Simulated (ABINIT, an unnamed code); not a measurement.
## YbP (Fm-3m): from the cell to the phonon bands

How does YbP (Fm-3m) vibrate, and is this structure a minimum?

Calculated with ABINIT 10.8.3; DFT PBE, scalar-relativistic, plane waves, PseudoDojo norm-conserving, 4f in core pseudopotentials.

## Step 1: Set-up

The structure is cubic, space group Fm-3m (No. 225). Conventional cell: a = 5.551 Å, b = 5.551 Å, c = 5.551 Å, α = 90.00°, β = 90.00°, γ = 90.00°. Yb has 6 P at 2.78 Å nearest. P has 6 Yb at 2.78 Å nearest. Farther neighbours are not listed.

## Step 2: A first look

A first run with smearing and empty bands tells whether the crystal has a gap, which decides between fixed occupations and smearing later on.

probe.abi reads:

```
# ground state
tolvrs 1.0d-08
prtden 1
prtwf 1

# basis, mesh and filling
ecut 19.0
ngkpt 6 6 6
nshiftk 1
shiftk 0.0 0.0 0.0
istwfk *1
occopt 7
tsmear 0.005
nband 14
nstep 100
diemac 9.0
prtebands 0
prtgsr 0

# cell and atoms
acell 3*1.0 Angstrom
rprim 
    0.0 2.77575 2.77575
    2.77575 0.0 2.77575
    2.77575 2.77575 0.0
ntypat 2
znucl 70 15
natom 2
typat 1 2
xred 
    0.5 0.5 0.5
    0.0 0.0 0.0
pp_dirpath "./pseudo"
pseudos "Yb.upf, P.upf"
```

Run with:

```sh
$ OMP_NUM_THREADS=1 mpirun -n 4 abinit probe.abi > probe.log
```

Numbers of over 12 decimals in the logs are rounded to 6 here.

probe.abo, the main output file:

```text
[banners, grids, parts of the stress and lines that vanish by symmetry left out]
- input  file    -> probe.abi
- output file    -> probe.abo
- root for input  files -> probei
[...]
Symmetries : space group Fm -3 m (#225); Bravais cF (face-center cubic)
[...]
mpw =        1158          nfft =       27000          nkpt =          16
[...]
== DATASET  1 ==================================================================
[...]
cutoff_energies: {ecut:  19.0, pawecutdg:  -1.0, }
[...]
ETOT  1  -53.579643225876    -5.358E+01 6.484E-02 7.193E+01
 ETOT  2  -53.612507913197    -3.286E-02 9.675E-04 2.218E+01
 ETOT  3  -53.619932697362    -7.425E-03 1.596E-03 9.812E-03
 ETOT  4  -53.619936622032    -3.925E-06 5.198E-04 3.577E-04
 ETOT  5  -53.619936771248    -1.492E-07 7.752E-04 2.122E-06
 ETOT  6  -53.619936771724    -4.753E-10 2.159E-04 1.355E-07
 ETOT  7  -53.619936771747    -2.392E-11 2.766E-04 1.730E-09
 At SCF step    7       vres2   =  1.73E-09 < tolvrs=  1.00E-08 =>converged.
[...]
sigma(1 1)=  1.16915393E-04  sigma(3 2)=  0.00000000E+00
  sigma(2 2)=  1.16915393E-04  sigma(3 1)=  0.00000000E+00
  sigma(3 3)=  1.16915393E-04  sigma(2 1)=  0.00000000E+00
[...]
convergence: {deltae: -2.392E-11, res2:  1.730E-09, residm:  2.766E-04, diffor: null, }
etotal    :  -5.36199368E+01
[...]
sigma(1 1)=  1.16915393E-04  sigma(3 2)=  0.00000000E+00
  sigma(2 2)=  1.16915393E-04  sigma(3 1)=  0.00000000E+00
  sigma(3 3)=  1.16915393E-04  sigma(2 1)=  0.00000000E+00
[...]
- sigma(1 1)=  3.43976963E+00  sigma(3 2)=  0.00000000E+00
- sigma(2 2)=  3.43976963E+00  sigma(3 1)=  0.00000000E+00
- sigma(3 3)=  3.43976963E+00  sigma(2 1)=  0.00000000E+00
[...]
fcart     -0.0000000000E+00 -0.0000000000E+00 -0.0000000000E+00
           strten      1.1691539332E-04  1.1691539332E-04  1.1691539332E-04
================================================================================

[key lines of the parts left out:]
pressure_GPa:  -3.4398E+00
```

Run time: 3.6 s. Hardware: 4 MPI ranks of Arm Neoverse V2, shared host; 14 s of CPU time.

Numbers from this step:

```
volume per atom   : 21.39 Å³
pressure          : -3.440 GPa
gap on the k-mesh : 0 eV
```

No gap opens on this mesh, so smearing is kept; the printed pressure holds the stress of the finite basis too.

## Step 3: Relaxing the cell and atoms

The harmonic expansion needs vanishing forces, and a free crystal bears no stress, so cell and atoms are brought to rest. Stress is more sensitive to the basis than forces are: the last 3 Ha under the cutoff are smoothed with ecutsm, and the cutoff is raised above that of the later runs.

relax.abi reads:

```
# relaxation
ionmov 2
optcell 2
dilatmx 1.08
ntime 40
tolmxf 1.0d-05
tolvrs 1.0d-14
prtwf 0
prtden 0
chksymtnons 0

# basis, mesh and filling
ecut 25.0
ecutsm 3.0
ngkpt 8 8 8
nshiftk 1
shiftk 0.0 0.0 0.0
istwfk *1
occopt 7
tsmear 0.01
nband 14
nstep 100
diemac 1000000.0
prtebands 0
prtgsr 0

# cell and atoms
acell 3*1.0 Angstrom
rprim 
    0.0 2.77575 2.77575
    2.77575 0.0 2.77575
    2.77575 2.77575 0.0
ntypat 2
znucl 70 15
natom 2
typat 1 2
xred 
    0.5 0.5 0.5
    0.0 0.0 0.0
pp_dirpath "./pseudo"
pseudos "Yb.upf, P.upf"
```

Run with:

```sh
$ OMP_NUM_THREADS=1 mpirun -n 4 abinit relax.abi > relax.log
```

relax.abo, the main output file:

```text
[banners, grids, parts of the stress and lines that vanish by symmetry left out]
- input  file    -> relax.abi
- output file    -> relax.abo
- root for input  files -> relaxi
[...]
Symmetries : space group Fm -3 m (#225); Bravais cF (face-center cubic)
[...]
mpw =        2200          nfft =       64000          nkpt =          29
[...]
== DATASET  1 ==================================================================
[...]
cutoff_energies: {ecut:  25.0, pawecutdg:  -1.0, }
[...]
ETOT  1  -53.582335884664    -5.358E+01 5.421E-02 1.642E+02
 ETOT  2  -53.622159705179    -3.982E-02 5.985E-03 2.810E+01
 ETOT  3  -53.626046129948    -3.886E-03 7.813E-04 1.181E-02
 ETOT  4  -53.626047510058    -1.380E-06 7.629E-04 6.337E-05
 ETOT  5  -53.626047516409    -6.351E-09 7.418E-04 4.057E-06
[...]
At SCF step   10       vres2   =  6.65E-16 < tolvrs=  1.00E-14 =>converged.
[...]
sigma(1 1)=  4.29605776E-07  sigma(3 2)=  0.00000000E+00
  sigma(2 2)=  4.29605776E-07  sigma(3 1)=  0.00000000E+00
  sigma(3 3)=  4.29605776E-07  sigma(2 1)=  0.00000000E+00
[...]
convergence: {deltae: -1.663E-12, res2:  6.654E-16, residm:  1.603E-04, diffor: null, }
etotal    :  -5.36260475E+01
[...]
ETOT  1  -53.626047514888    -5.363E+01 8.186E-05 5.708E-05
[...]
At SCF step    7       vres2   =  6.36E-15 < tolvrs=  1.00E-14 =>converged.
[...]
sigma(1 1)=  3.11640172E-07  sigma(3 2)=  0.00000000E+00
  sigma(2 2)=  3.11640172E-07  sigma(3 1)=  0.00000000E+00
  sigma(3 3)=  3.11640172E-07  sigma(2 1)=  0.00000000E+00
[...]
convergence: {deltae:  2.423E-12, res2:  6.360E-15, residm:  7.964E-06, diffor: null, }
etotal    :  -5.36260475E+01
[...]
ETOT  1  -53.626047483354    -5.363E+01 4.185E-06 3.982E-04
[...]
ETOT  7  -53.626047525529     1.833E-12 3.992E-07 4.490E-14
 ETOT  8  -53.626047525530    -1.116E-12 3.332E-07 6.214E-17
 At SCF step    8       vres2   =  6.21E-17 < tolvrs=  1.00E-14 =>converged.
[...]
sigma(1 1)= -2.73509965E-11  sigma(3 2)=  0.00000000E+00
  sigma(2 2)= -2.73509965E-11  sigma(3 1)=  0.00000000E+00
  sigma(3 3)= -2.73509973E-11  sigma(2 1)=  0.00000000E+00
[...]
convergence: {deltae: -1.116E-12, res2:  6.214E-17, residm:  3.332E-07, diffor: null, }
etotal    :  -5.36260475E+01
[...]
At Broyd/MD step   3, gradients are converged :
[...]
sigma(1 1)= -2.73509965E-11  sigma(3 2)=  0.00000000E+00
  sigma(2 2)= -2.73509965E-11  sigma(3 1)=  0.00000000E+00
  sigma(3 3)= -2.73509973E-11  sigma(2 1)=  0.00000000E+00
[...]
- sigma(1 1)= -8.04694098E-07  sigma(3 2)=  0.00000000E+00
- sigma(2 2)= -8.04694098E-07  sigma(3 1)=  0.00000000E+00
- sigma(3 3)= -8.04694124E-07  sigma(2 1)=  0.00000000E+00
[...]
fcart     -0.0000000000E+00 -0.0000000000E+00 -0.0000000000E+00
           strten     -2.7350996468E-11 -2.7350996468E-11 -2.7350997335E-11
================================================================================

[key lines of the parts left out:]
pressure_GPa:   8.0469E-07
Total energy (etotal) [Ha]= -5.36260475255296E+01
```

Run time: 24 s. Hardware: 4 MPI ranks; 95 s of CPU time.

Little changed from the start: no atom moved by 0.005 Å and no cell edge by 0.1 %.

Read from the output:

| Item | Value |
| --- | --- |
| volume per atom | 21.38 Å³ |
| pressure | 8.05e-7 GPa |

The volume changes by -0.0 % in this run and stands -0.0 % from the first cell.

## Step 4: Self-consistent run for the response

The response is built on these wavefunctions, so the potential is converged far more tightly than an energy would need. Smearing stays on, as the first look found no gap above 0.3 eV.

gs.abi reads:

```
# ground state
tolvrs 1.0d-16
prtden 1
prtwf 1

# basis, mesh and filling
ecut 19.0
ngkpt 8 8 8
nshiftk 1
shiftk 0.0 0.0 0.0
istwfk *1
occopt 7
tsmear 0.01
nband 14
nstep 100
diemac 1000000.0
prtebands 0
prtgsr 0

# cell and atoms
acell 3*1.0 Angstrom
rprim 
    0.0 2.775619733 2.775619733
    2.775619733 0.0 2.775619733
    2.775619733 2.775619733 0.0
ntypat 2
znucl 70 15
natom 2
typat 1 2
xred 
    0.5 0.5 0.5
    0.0 0.0 0.0
pp_dirpath "./pseudo"
pseudos "Yb.upf, P.upf"
```

Run with:

```sh
$ OMP_NUM_THREADS=1 mpirun -n 4 abinit gs.abi > gs.log
```

gs.abo, the main output file:

```text
[banners, grids, parts of the stress and lines that vanish by symmetry left out]
- input  file    -> gs.abi
- output file    -> gs.abo
- root for input  files -> gsi
[...]
Symmetries : space group Fm -3 m (#225); Bravais cF (face-center cubic)
[...]
mpw =        1158          nfft =       27000          nkpt =          29
[...]
== DATASET  1 ==================================================================
[...]
cutoff_energies: {ecut:  19.0, pawecutdg:  -1.0, }
[...]
ETOT  1  -53.579432310567    -5.358E+01 7.956E-02 7.182E+01
 ETOT  2  -53.615992153421    -3.656E-02 8.404E-03 1.315E+01
 ETOT  3  -53.620281555704    -4.289E-03 1.203E-02 7.284E-03
 ETOT  4  -53.620286731119    -5.175E-06 1.144E-03 9.975E-05
 ETOT  5  -53.620286760760    -2.964E-08 7.277E-04 1.307E-06
[...]
ETOT 10  -53.620286761090    -8.740E-13 3.674E-05 3.790E-16
 ETOT 11  -53.620286761090     7.105E-15 6.012E-06 1.341E-17
 At SCF step   11       vres2   =  1.34E-17 < tolvrs=  1.00E-16 =>converged.
[...]
sigma(1 1)=  1.21660370E-04  sigma(3 2)=  0.00000000E+00
  sigma(2 2)=  1.21660370E-04  sigma(3 1)=  0.00000000E+00
  sigma(3 3)=  1.21660370E-04  sigma(2 1)=  0.00000000E+00
[...]
convergence: {deltae:  7.105E-15, res2:  1.341E-17, residm:  6.012E-06, diffor: null, }
etotal    :  -5.36202868E+01
[...]
sigma(1 1)=  1.21660370E-04  sigma(3 2)=  0.00000000E+00
  sigma(2 2)=  1.21660370E-04  sigma(3 1)=  0.00000000E+00
  sigma(3 3)=  1.21660370E-04  sigma(2 1)=  0.00000000E+00
[...]
- sigma(1 1)=  3.57937165E+00  sigma(3 2)=  0.00000000E+00
- sigma(2 2)=  3.57937165E+00  sigma(3 1)=  0.00000000E+00
- sigma(3 3)=  3.57937165E+00  sigma(2 1)=  0.00000000E+00
[...]
fcart     -0.0000000000E+00 -0.0000000000E+00 -0.0000000000E+00
           strten      1.2166036968E-04  1.2166036968E-04  1.2166036968E-04
================================================================================

[key lines of the parts left out:]
pressure_GPa:  -3.5794E+00
```

Wall time 6.5 s (4 MPI ranks); 26 s of CPU time.

Read from the output:

- pressure: -3.579 GPa

The cell stands at -3.6 GPa: the relaxation ran with a smoothed and higher cutoff, and the difference is a stress of the finite basis. A stress of this size shows a cutoff too low for these files.

## Step 5: Zone-centre response

At q = 0 one unit cell holds all displacements. The response is solved for single atoms along the cell's directions, and symmetry skips those that follow from others. The crystal is treated as a metal, which screens a static field, so no field response is asked.

dfpt_gamma.abi reads:

```

# common to the responses
getwfk_filepath "gso_WFK"
kptopt 2
nqpt 1
qpt 0.0 0.0 0.0
asr 0
chneut 0

# displacements
rfphon 1
rfatpol 1 2
rfdir 1 1 1
tolvrs 1.0d-10
prtwf 0
prtpot 1

# basis, mesh and filling
ecut 19.0
ngkpt 8 8 8
nshiftk 1
shiftk 0.0 0.0 0.0
istwfk *1
occopt 7
tsmear 0.01
nband 14
nstep 100
diemac 1000000.0
prtebands 0
prtgsr 0

# cell and atoms
acell 3*1.0 Angstrom
rprim 
    0.0 2.775619733 2.775619733
    2.775619733 0.0 2.775619733
    2.775619733 2.775619733 0.0
ntypat 2
znucl 70 15
natom 2
typat 1 2
xred 
    0.5 0.5 0.5
    0.0 0.0 0.0
pp_dirpath "./pseudo"
pseudos "Yb.upf, P.upf"
```

Run with:

```sh
$ OMP_NUM_THREADS=1 mpirun -n 4 abinit dfpt_gamma.abi > dfpt_gamma.log
```

dfpt_gamma.abo, the main output file:

```text
[banners, grids, parts of the stress and lines that vanish by symmetry left out]
- input  file    -> dfpt_gamma.abi
- output file    -> dfpt_gamma.abo
- root for input  files -> dfpt_gammai
- root for output files -> dfpt_gammao

 Symmetries : space group Fm -3 m (#225); Bravais cF (face-center cubic)
================================================================================
 Values of the parameters that define the memory need of the present run (RF).
     intxc =       0      iscf =       7    lmnmax =       8     lnmax =       8
     mgfft =      30  mpssoang =       4    mqgrid =    3001     natom =       2
  nloc_mem =       1    nspden =       1   nspinor =       1    nsppol =       1
      nsym =      48    n1xccc =    2501    ntypat =       2    occopt =       7
   xclevel =       2
-    mband =          14        mffmem =           1         mkmem =          65
-   mkqmem =          65        mk1mem =          65           mpw =        1158
      nfft =       27000          nkpt =         260
- my_mband =          14
================================================================================
================================================================================

--------------------------------------------------------------------------------
------------- Echo of variables that govern the present computation ------------
--------------------------------------------------------------------------------
-
- outvars: echo of selected default values
-   iomode0 =  0 , fftalg0 =312 , wfoptalg0 =  0
-
- outvars: echo of global parameters not present in the input file
-  max_nthreads =    1
-
 -outvars: echo values of preprocessed input variables
 [... echo left out ...]
================================================================================

 chkinp: Checking input parameters for consistency.

[...]
== DATASET  1 ==================================================================
-   mpi_nproc: 4, omp_nthreads: 1 (-1 if OMP is not activated)

--- !DatasetInfo
iteration_state: {dtset: 1, }
dimensions: {natom: 2, nkpt: 260, mband: 14, nsppol: 1, nspinor: 1, nspden: 1, mpw: 1158, }
cutoff_energies: {ecut:  19.0, pawecutdg:  -1.0, }
electrons: {nelect:   1.60000000E+01, charge:   0.00000000E+00, occopt:   7.00000000E+00, tsmear:   1.00000000E-02, }
meta: {optdriver: 1, rfphon: 1, }
...

 mkfilename: getwfk from: gso_WFK

 Real(R)+Recip(G) space primitive vectors, cartesian coordinates (Bohr,Bohr^-1):
 R(1)=  0.0000000  5.2451611  5.2451611  G(1)= -0.0953260  0.0953260  0.0953260
 R(2)=  5.2451611  0.0000000  5.2451611  G(2)=  0.0953260 -0.0953260  0.0953260
 R(3)=  5.2451611  5.2451611  0.0000000  G(3)=  0.0953260  0.0953260 -0.0953260
 Unit cell volume ucvol=  2.8860676E+02 bohr^3
 Angles (23,13,12)=  6.00000000E+01  6.00000000E+01  6.00000000E+01 degrees
 setup1 : take into account q-point for computing boxcut.

 getcut: wavevector=  0.0000  0.0000  0.0000  ngfft=  30  30  30
         ecut(hartree)=     19.000   => boxcut(ratio)=   2.06342

--- Pseudopotential description ------------------------------------------------
- pspini: atom type   1  psp file is ./pseudo/Yb.upf

- pspini: atom type   2  psp file is ./pseudo/P.upf

   5.67557437E+02                                ecore*ucvol(ha*bohr**3)
--------------------------------------------------------------------------------

 ==>  initialize data related to q vector <==

 The list of irreducible perturbations for this q vector is:
    1)    idir= 1    ipert=   1
    2)    idir= 1    ipert=   2

[...]
The perturbation idir=   2  ipert=   1 is
 symmetric of a previously calculated perturbation.
 So, its SCF calculation is not needed.

 The perturbation idir=   3  ipert=   1 is
 symmetric of a previously calculated perturbation.
 So, its SCF calculation is not needed.

 The perturbation idir=   2  ipert=   2 is
 symmetric of a previously calculated perturbation.
 So, its SCF calculation is not needed.

 The perturbation idir=   3  ipert=   2 is
 symmetric of a previously calculated perturbation.
 So, its SCF calculation is not needed.

--------------------------------------------------------------------------------
 Perturbation wavevector (in red.coord.)   0.000000  0.000000  0.000000
 Perturbation : displacement of atom   1   along direction   1
 Found     4 symmetries that leave the perturbation invariant.

[...]
dfpt_looppert : total number of electrons, from k and k+q
  fully or partially occupied states are    1.600000E+01 and    1.600000E+01.
 Initialisation of the first-order wave-functions :
  ireadwf=   0

--- !BeginCycle
iteration_state: {dtset: 1, }
solver: {iscf: 7, nstep: 100, nline: 4, wfoptalg: 0, }
tolerances: {tolvrs: 1.00E-10, }
...

     iter   2DEtotal(Ha)        deltaE(Ha) residm    vres2
-ETOT  1   3.764765     -1.363E+03 4.270E+00 4.757E+02
 ETOT  2   3.060128     -7.046E-01 4.337E-02 1.835E+01
 ETOT  3   3.048235     -1.189E-02 7.867E-04 7.919E-01
 ETOT  4   3.047850     -3.846E-04 3.677E-05 3.830E-02
 ETOT  5   3.047834     -1.621E-05 1.111E-06 8.083E-04
[...]
At SCF step    9       vres2   =  7.95E-12 < tolvrs=  1.00E-10 =>converged.
[...]
Mean square residual over all n,k,spin=   20.154E-15; max=  34.130E-13

 Thirteen components of 2nd-order total energy (hartree) are
 1,2,3: 0th-order hamiltonian combined with 1st-order wavefunctions
     kin0=   7.82535697E+02 eigvalue=   1.61919522E+02  local=  -4.02880894E+02
 4,5,6: 1st-order hamiltonian combined with 1st and 0th-order wfs
 loc psp =  -1.96059582E+03  Hartree=   5.21139306E+02     xc=  -1.18203288E+02
 note that "loc psp" includes a xc core correction that could be resolved
 7,8,9: eventually, occupation + non-local contributions
    edocc=   2.74833713E+02     enl0=   1.44553238E+02   enl1=  -7.67198770E+02
 1-9 gives the relaxation energy (to be shifted if some occ is /=2.0)
   erelax=  -1.36389730E+03
 10,11,12 Non-relaxation  contributions : frozen-wavefunctions and Ewald
 fr.local=   8.91737014E+02 fr.nonlo=   3.86929756E+02  Ewald=   4.39230475E+01
 13,14 Frozen wf xc core corrections (1) and (2)
 frxc 1  =  -1.85872742E+02  frxc 2 =   2.30228055E+02
 Resulting in :
 2DEtotal=    0.3047833422E+01 Ha. Also 2DEtotal=    0.829357724514E+02 eV
    (2DErelax=   -1.3638972965E+03 Ha. 2DEnonrelax=    1.3669451299E+03 Ha)
    (  non-var. 2DEtotal :    3.0478343894E+00 Ha)

[...]
Perturbation wavevector (in red.coord.)   0.000000  0.000000  0.000000
 Perturbation : displacement of atom   2   along direction   1
 Found     4 symmetries that leave the perturbation invariant.

--------------------------------------------------------------------------------

--------------------------------------------------------------------------------

 dfpt_looppert : total number of electrons, from k and k+q
  fully or partially occupied states are    1.600000E+01 and    1.600000E+01.
 Initialisation of the first-order wave-functions :
  ireadwf=   0

--- !BeginCycle
iteration_state: {dtset: 1, }
solver: {iscf: 7, nstep: 100, nline: 4, wfoptalg: 0, }
tolerances: {tolvrs: 1.00E-10, }
...

     iter   2DEtotal(Ha)        deltaE(Ha) residm    vres2
-ETOT  1   4.037808     -1.926E+02 1.041E+00 1.424E+03
[...]
ETOT  8   3.046517     -8.583E-12 1.334E-11 4.206E-10
 ETOT  9   3.046517     -8.527E-13 8.335E-13 9.281E-12

 At SCF step    9       vres2   =  9.28E-12 < tolvrs=  1.00E-10 =>converged.
[...]
Mean square residual over all n,k,spin=   39.754E-16; max=  83.345E-14

 Thirteen components of 2nd-order total energy (hartree) are
 1,2,3: 0th-order hamiltonian combined with 1st-order wavefunctions
     kin0=   1.58254633E+02 eigvalue=  -7.15886478E+00  local=  -1.00952013E+02
 4,5,6: 1st-order hamiltonian combined with 1st and 0th-order wfs
 loc psp =  -1.21236496E+02  Hartree=   4.89879855E+01     xc=  -1.83998058E+01
 note that "loc psp" includes a xc core correction that could be resolved
 7,8,9: eventually, occupation + non-local contributions
    edocc=   1.87117775E+01     enl0=   9.41809381E+01   enl1=  -2.66012805E+02
 1-9 gives the relaxation energy (to be shifted if some occ is /=2.0)
   erelax=  -1.93624650E+02
 10,11,12 Non-relaxation  contributions : frozen-wavefunctions and Ewald
 fr.local=   1.95151776E+01 fr.nonlo=   1.39176462E+02  Ewald=   4.39230475E+01
 13,14 Frozen wf xc core corrections (1) and (2)
 frxc 1  =  -2.13740067E+01  frxc 2 =   1.54304867E+01
 Resulting in :
 2DEtotal=    0.3046516955E+01 Ha. Also 2DEtotal=    0.828999495595E+02 eV
    (2DErelax=   -1.9362465039E+02 Ha. 2DEnonrelax=    1.9667116734E+02 Ha)
    (  non-var. 2DEtotal :    3.0465169296E+00 Ha)

[...]
---- first-order wavefunction calculations are completed ----

 ==> Compute Derivative Database <==

 [... matrices left out ...]
  Phonon wavevector (reduced coordinates) :  0.00000  0.00000  0.00000
 Phonon energies in Hartree :
  -5.160832E-06 -5.160832E-06 -5.160831E-06  1.075293E-03  1.075293E-03
   1.075293E-03
 Phonon frequencies in cm-1    :
- -1.132672E+00 -1.132672E+00 -1.132671E+00  2.359995E+02  2.359995E+02
-  2.359995E+02

== END DATASET(S) ==============================================================
================================================================================

 -outvars: echo values of variables after computation
            acell      1.8897261259E+00  1.8897261259E+00  1.8897261259E+00 Bohr
           etotal      3.0465169547E+00
            fcart      0.0000000000E+00  0.0000000000E+00  0.0000000000E+00
           strten      0.0000000000E+00  0.0000000000E+00  0.0000000000E+00
================================================================================
```

Wall time 25 s (4 MPI ranks); 98 s of CPU time.

Numbers from this step:

| Quantity | Value |
| --- | --- |
| largest acoustic frequency at the zone centre before the sum rule | -1.13 cm⁻¹ |
| highest optical zone-centre mode (no LO-TO term) | 236 cm⁻¹ |
| lowest optical zone-centre mode | 236 cm⁻¹ |

The acoustic modes at Γ come out as far as 1.1 cm⁻¹ from zero, where they should vanish, a small numerical error.

(Continued in part 2 of 3.)

[Host names and launcher messages were left out of these logs when they were recorded.]

[Logs are printed without paths, hosts, clocks, repeated set-up lines and the standing remarks that a program may print on its own settings, such as how far it seeks lower states.]

[Hosts, paths, dates, database ids (printed as entryN), source tags and the programs' standing remarks are cut or masked in the printed files.]
